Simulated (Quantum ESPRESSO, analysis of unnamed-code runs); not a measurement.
# Calculated records

**V_O in MgO (Fm-3m): configuration coordinates (+2/+1) (Quantum ESPRESSO)**

The cell holds 53 atoms: 27 Mg and 26 O. Its edges and angles: a = 8.941 Å, b = 8.941 Å, c = 8.941 Å, α = 60.0°, β = 60.0°, γ = 60.0°. It derives from MgO. Nearest the centre at fractional (0.500, 0.500, 0.500): Mg46 at 2.21 Å, Mg34 at 2.21 Å, Mg28 at 2.21 Å, Mg44 at 2.21 Å, Mg50 at 2.21 Å, Mg32 at 2.22 Å, O39 at 2.95 Å, O24 at 2.95 Å. The cell carries charge +1.

| Item | Value |
| --- | --- |
| method | Quantum ESPRESSO plane-wave DFT, PBEsol, GBRV 1.5 PBEsol potentials; relaxation of all atoms of a defect supercell at fixed charge in a uniform background (and 2 further levels or steps) |
| program | Quantum ESPRESSO 7.5 and analysis of the unnamed code runs 0.2.0 |
| settings of one run | cutoff 612.256 eV, 221 bands, potential files O: o_pbesol_v1.2.uspp.F.UPF, Mg: mg_pbesol_v1.4.uspp.F.UPF, valence O: 6.0, Mg: 10.0 e, potential kinds O: us, Mg: us |
| cost | 12 runs, 19 min in all on 4 MPI ranks of Arm Neoverse V2, shared host (the runs of this entry) |
| notes | The cell carries charge +1 in a uniform background. These are differences at fixed charge from uncorrected cell energies; ions beyond the cell can’t answer, so in an ionic host they are too small. No level is placed here, since that needs the host’s edges and a correction. Limits: one start from small random displacements, which can miss a deeper distorted minimum; one cell of 53 atoms at the zone centre, images 8.9 Å apart; that one point can miss the host’s band edges, so a level near an edge may be bound by the sampling alone; PBEsol makes the gap too small and tends to spread out bound carriers. |
| ΔQ | 1.11 amu½ Å |
| relaxation energy of charge plus 2 | 0.52 eV |
| relaxation energy of charge plus 1 | 0.49 eV |
| Huang–Rhys factor of charge plus 1 | 8.6 |

The change of charge moves the atoms by ΔQ = 1.11 amu½ Å, and the cell's lattice takes up 0.52 eV (charge +2) and 0.49 eV (charge +1). From the minimum of charge +1 to that of charge +2 the largest moves are about 0.08 Å, by 6 Mg atoms, 2.2 Å from the defect's centre.

[Hosts, paths, dates, database ids (printed as entryN), source tags and the programs' standing remarks are cut or masked in the printed files.]
